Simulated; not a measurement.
# Charge state +1 of H_F in CsHgF3 (Pm-3m), part 2 of 2

Wanted: the geometry of H_F at charge +1 in CsHgF3 (Pm-3m), and the states that it brings. We take a cell of 40 host atoms with 1 F taken out and 1 H put in.

Plane-wave PAW DFT, PBEsol; relaxation and single points of a defect supercell at fixed charge in a uniform background.

So far: Starting point; Geometry, PBEsol.

## 3. Levels and charges at this geometry

Level of this step: plane-wave PAW DFT, PBEsol; single point of a charged defect supercell on the structure relaxed with PBEsol.

Defect states can disperse in a cell of this size, so the energy is taken again at a 2×2×2 shifted mesh, on the relaxed structure. This run also reports how far each state near the gap is spread, and the spin density at the nuclei.

The sampling is now a 2×2×2 shifted mesh.

Input file qp1_M1.point/input.yaml:

```yaml
crystal:
  checkpoint: "../qp1_M1.relax_smeared.run"
  host: checkpoint
total_charge: 1
basis:
  ecutwfc: 420
  xc_grid: 2
hamiltonian:
  xc: pbesol
kpoints:
  mp_grid: { grid: [2, 2, 2], shift: [0.5, 0.5, 0.5] }
magnetization:
  spin_polarized: true
  initial_magnetization: 1
  spin_locking: { lock_magnetization: hard }
scf:
  occupations: { method: fermi_dirac, width: 0.01 }
  max_iter: 60
output:
  forces: true
  eigenvalues: true
  charged_corrections:
    epsilon: 3.33
    static_epsilon: 15.26
    defect_position: [0.25, 0.5, 0.25]
  eigenstates: { localisation: true }
  populations: true
  efg: {}
checkpoint:
  read: "../qp1_M1.relax_smeared.run"
  write: "../qp1_M1.point.run"
  compress: false
  write_wavefunctions: false
  write_every: 100000
```

Run with:

```bash
$ dft run input.yaml --threads 4 --pin off --max-ram 6594MiB --backend cpu --events-out ev --progress --plain --runs-dir out
```

Numbers of over 12 decimals in the logs are rounded to 6 here.

Log:

```text
[...]
crystal.checkpoint: the structure is that of <dir>, a `relax` run, at its step 9: its result, under pbesol at a charge of 1 e; 40 atoms read, 0 with a starting moment; crystal.structure_sha256 for this input is
Cs, Hg: output.efg is read without spin–orbit coupling, which moves field gradients at and beside such atoms by some per cent and up to a factor of two; PAW files take it under magnetization.noncollinear and magnetization.spin_orbit
[...]
Crystal: 40 atoms, lattice volume = 764.283 Å³
Basis set: ecut = 420 eV, 14939 PW (Γ), exchange–correlation on 128×128×128 points (8 copies of the dense FFT grid, shifted against one another)
Bands: 237, of which v1, the nominal top of the filled ones, is band 197 counted from 1 (196 counted from 0)
Symmetry: 1 space group operations
[...]
k-points: 4 of 8 (time reversal used)
[...]
Stability of the state it starts from, as read at its close in the collinear treatment: not read negative (Ritz values of 1 − χ₀K, real part plus size of imaginary part, from 1.0 to 1.1, by its mixing steps under no symmetry); [...]
Starting moments: Σ|m| = 1 μB on 40 of 40 sites; this step starts from the density that it was given
[...]
iter 1 solved again at ethr=3.65e-5 eV; its pass at ethr=3.10e-3 eV (dr2=1.43e-1 eV) is discarded
[...]
SCF iter  19: F=-172474.364803 eV  HF=-172474.364803 eV  |F-HF|=9.90e-10  |Δ(HF+E_count)|=  2.33e-10  Δρ=3.70e-7 (↑1.02e-7 ↓3.70e-7)  dr2=1.50e-9  dr2_m=1.85e-10  M=1.000 μB ∫|m|=1.124 μB  ethr=1.71e-12  ⟨swp⟩=2.0  Hψ=2672  notcnv=0
SCF 1 converged in 19 iterations: F = -172474.364803 eV  dr2 = 1.50e-9
[...]
SCF converged after 19 iterations
[...]
Magnetization: 1.0000 μB (197.0000 up, 196.0000 down)
Absolute magnetization: 1.1222 μB (∫|ρ↑−ρ↓|, with the PAW one-centre terms)
[...]
Per-site moments (μB) at R_I (Å): [(-0.000327155, 1.321117), (0.00510223, 0.908030), (0.00343548, 0.908056), [... 37 left out ...]
Free energy (F): -172474.364803 eV
[...]
Internal energy: -172474.360248 eV  (E = F + TS)
E sigma→0 (E₀):  -172474.362526 eV
Entropy (-TS):   -0.004555 eV (-0.114 meV/atom)
Fermi energy:    5.233746 (↑ 6.271307, ↓ 5.233734) eV
[...]
--- Forces (eV/Å), atoms counted from 1 ---
  atom   1  Cs     0.00271654    -0.01759659     0.00175845
  atom   2  Hg     0.00069428    -0.10187497    -0.00072542
  atom   3  F      0.10511937     0.00512144     0.00011569
  atom   4  F      0.00010006     0.00429694     0.10461897
  [... 4 atoms left out ...]
  atom   9  F      0.00020940     0.00414896    -0.10438533
  [... 2 atoms left out ...]
  atom  12  Hg     0.00065605    -0.21259159    -0.00471446
  atom  13  F     -0.34704976     0.07017566     0.00012702
  [... 1 atom left out ...]
  atom  15  H      0.00010651    -0.27767858    -0.00070723
  atom  16  Cs     0.01333581     0.01459413    -0.01258809
  [... 2 atoms left out ...]
  atom  19  F     -0.00008155     0.07114807     0.34657606
  [... 3 atoms left out ...]
  atom  23  F     -0.10526512     0.00489953     0.00016918
  [... 17 atoms left out ...]
  max |Σ_I F_I| component: 1.61e-5 eV/Å
--- PAW observables at the nuclei: V_zz in 10²¹ V/m², potentials from the cell's mean, atoms counted from 1 ---
  [... 2 lines on atoms farther from the defect left out ...]
  atom   2  Hg V_zz =   +42.198425   η = 0.0001   by run symmetry: allowed
            electrostatic potential = -16787.546418 V   contact ρ = 14111106.399364 e/Å³   contact ρ_s (e/Å³): all electrons -0.818871, valence -0.792227
  atom   3  F  V_zz =   +14.111786   η = 0.0512   by run symmetry: allowed
[...]
atom   4  F  V_zz =   +14.114005   η = 0.0512   by run symmetry: allowed
[...]
atom   9  F  V_zz =   +14.112630   η = 0.0512   by run symmetry: allowed
[...]
atom  12  Hg V_zz =   -46.202285   η = 0.0014   by run symmetry: allowed
[...]
atom  13  F  V_zz =   +16.901515   η = 0.0051   by run symmetry: allowed
[...]
atom  15  H  V_zz =    +1.289074   η = 0.0001   by run symmetry: allowed
[...]
atom  16  Cs V_zz =    +2.026062   η = 0.3611   by run symmetry: allowed
[...]
atom  19  F  V_zz =   +16.879005   η = 0.0050   by run symmetry: allowed
[...]
atom  23  F  V_zz =   +14.111297   η = 0.0512   by run symmetry: allowed
[...]
--- Charged-cell corrections in eV (Makov–Payne, q = +1.000 e, ε = 3.330 of the electrons, 15.260 with the ions) ---
[...]
E_corr1          = +0.670962  (monopole, q²α_M/2εL)
  F Makov-Payne    = n/a  (the rows are of the electrons' constant alone; dft place-levels tells what screens the charge)
[...]
--- Band table (eV; the first three rows and the last of 8) ---
[...]
[... further k-points left out ...]
--- Löwdin populations: 40 sites ---
  site symbol       q [e]    m [muB]
     0     Cs      8.1784    -0.0008
     1     Hg     18.6174     0.0036
     2      F      7.6601     0.0036
     3      F      7.6600     0.0037
  [... 4 atoms left out ...]
     8      F      7.6600     0.0037
  [... 2 atoms left out ...]
    11     Hg     18.7625     0.0150
    12      F      7.6245     0.0527
  [... 1 atom left out ...]
    14      H      1.2604    -0.0004
    15     Cs      8.1905    -0.0008
  [... 2 atoms left out ...]
    18      F      7.6248     0.0518
  [... 3 atoms left out ...]
    22      F      7.6601     0.0036
  [... 17 atoms left out ...]
  spilling = 0.004467 (of n_electrons = 393.000000)
```

It took 2.1 min on 4 threads of Arm Neoverse V2, shared host; peak memory 3.7 GiB.

Under PBEsol at a 2×2×2 shifted mesh the largest force component on this structure is 0.35 eV/Å, so it isn't at rest in these settings.

From eigenstates.tsv, first k-point; energies on the run's zero. The participation number counts the atoms that a state is spread over, of 40; bands count from 0.

```csv
spin,band,energy (eV),occupation,participation,largest share on,share
down,190,3.911,1.00,22.9,Hg17,0.08
down,191,4.202,1.00,20.0,Hg12,0.10
down,192,5.102,1.00,14.3,Hg12,0.17
down,193,5.111,1.00,9.9,Hg2,0.19
down,194,5.182,0.99,17.1,Hg37,0.11
down,195,5.205,0.95,11.2,Hg27,0.17
down,196,5.262,0.06,20.5,Hg32,0.09
down,197,7.432,0.00,22.2,Hg2,0.12
down,198,8.202,0.00,16.2,Hg2,0.18
down,199,8.625,0.00,17.8,Hg7,0.11
down,200,9.011,0.00,19.7,Hg27,0.15
up,191,4.142,1.00,20.0,Hg12,0.10
up,192,5.026,1.00,13.2,Hg12,0.19
up,193,5.055,1.00,12.5,Hg37,0.16
up,194,5.076,1.00,11.0,Hg2,0.17
up,195,5.138,1.00,19.2,Hg22,0.12
up,196,5.138,1.00,12.0,Hg27,0.15
up,197,7.398,0.00,22.4,Hg2,0.12
up,198,8.175,0.00,16.0,Hg2,0.18
up,199,8.574,0.00,17.6,Hg32,0.10
up,200,8.977,0.00,19.2,Hg27,0.16
up,201,9.212,0.00,20.1,Hg37,0.15
```

Under PBEsol at the first k-point of a 2×2×2 shifted mesh, the highest filled state is spin down, spread over 11 of 40 atoms, and the lowest empty one, 0.06 eV above it, is spin down, spread over 21 of 40 atoms.

Löwdin populations of the atoms near the centre, and their excess over far atoms of the same element, which can also hold differences between inequivalent host sites (the log counts sites from 0):

```csv
atom,distance from the centre (Å),electrons,excess
H15,0.53,1.260,-
Hg12,2.14,18.762,0.236
Hg2,2.27,18.617,0.091
F9,3.12,7.660,0.000
F3,3.12,7.660,0.000
F23,3.13,7.660,0.000
F4,3.13,7.660,0.000
F19,3.34,7.625,-0.035
```

The largest moments in the atoms' spheres: Hg32 0.08, Hg17 0.08, Hg37 0.07, F13 0.05, F33 0.05, F14 0.05 μB.

Contact couplings A = (2/3) μ0 ge μB gN μN ρs / (2S h), for each element's most abundant magnetic isotope:

```csv
atom,isotope,distance from the centre (Å),contact spin density (e/Å³),A (MHz)
Hg32,199Hg,5.10,-4.37,-523.8
Hg17,199Hg,5.10,-4.32,-518.5
Hg37,199Hg,6.85,-3.59,-431.2
Hg22,199Hg,5.11,-2.68,-322.1
Hg7,199Hg,5.11,-2.67,-320.7
Hg27,199Hg,6.86,-2.10,-251.9
Hg2,199Hg,2.27,-0.819,-98.2
F33,19F,3.35,0.0809,50.5
F13,19F,3.35,0.0809,50.4
F14,19F,3.35,0.0806,50.3
```

From the caveats of place-levels on the PBEsol run of this state at a 2×2×2 shifted mesh, each cut to its opening words:

- charge +1 (1 μB): how wide its charge is, is not read beside other atoms or cores, and a band state would take no correction
- charge +1 (1 μB): a band-filling correction moves a carrier to the host's band edge, which changes its energy by -0.136 eV
- charge +1 (1 μB): its alignment with the host at atomic sites is doubtful: the mean over the far sites moves by -0.0637 eV from their farther parts to their nearer, more than [...]
- charge +1 (1 μB): the host's ions (past the first shell or, of a walk that freed a part, those that it held) aren't shown at rest: they stand up to 0.353 Å off their sites, 1.19 [...]
- charge +1 (1 μB): the far atoms show a dipole or second moment of the defect's charge, for which the correction takes or leaves out 0.096 eV: further moments aren't read, and [...]
- charge +1 (1 μB): its displacements don't fall off away from the defect: farther atoms stand 0.089 Å off the host's places

## 4. Summary of results

- charge: +1
- total moment: 1.00 μB, locked in the input
- energy gained in the first finished relaxation of this state as set up: 1.18 eV, from the randomly displaced start
- largest displacement from the ideal sites: 0.54 Å
- neighbours of H15: Hg 1.61, Hg 2.81, F 3.01, F 3.02, F 3.02, F 3.02 Å
- move of H15 off its site: 0.54 Å
- highest filled state at the first k-point: spin down, spread over 11 of 40 atoms
- lowest empty state at the first k-point: 0.06 eV above it, spin down, spread over 21 of 40 atoms
- largest moment in an atom's sphere: 0.08 μB on Hg32; 1 other comes within a tenth of that

What this shows: At charge +1 the cell relaxes by 1.18 eV from its start (a figure that depends in part on that start) in its first finished relaxation; after the last one (PBEsol) atoms stand up to 0.54 Å from the ideal sites; at the first k-point the highest filled state is spread over 11 of 40 atoms and the lowest empty one lies 0.06 eV above it. place-levels (PBEsol) holds charge +1 at 1 μB, and puts (+1/0) at 0.00 eV (with band filling) above the valence top, with a gap of 0.53 eV. The energy fell by 1.180 eV from the randomly displaced start; against the sites as typed, H15 ends farthest off, by 0.54 Å, once the mean shift is taken out. Under PBEsol at a 2×2×2 shifted mesh, the place-levels run that reads this state adds a band-filling term of -0.14 eV, which it does where it finds carriers beyond a band edge of the host. Under PBEsol the spin or a carrier reads as spread out; as far as it is, those hyperfine couplings shrink as the cell grows and aren't those of a centre alone. Fixed occupations did not converge here, and a width of 0.01 eV did. What this leaves open: PBEsol makes the gap too small and tends to spread out bound carriers; spin–orbit coupling, which can matter with heavy atoms, is left out; force components of up to 0.35 eV/Å remain in a run at the final settings.

[Logs are printed without paths, hosts, clocks, repeated set-up lines and the standing remarks that a program may print on its own settings, such as how far it seeks lower states.]

[Hosts, paths, dates, database ids (printed as entryN), source tags and the programs' standing remarks are cut or masked in the printed files.]

[A defect's name tells the site on which it was built; relaxed atoms can leave that site.]

[For some hosts the program warned that the k-mesh of the response run may be too coarse for force constants and the static dielectric constant; such warnings are not shown here.]
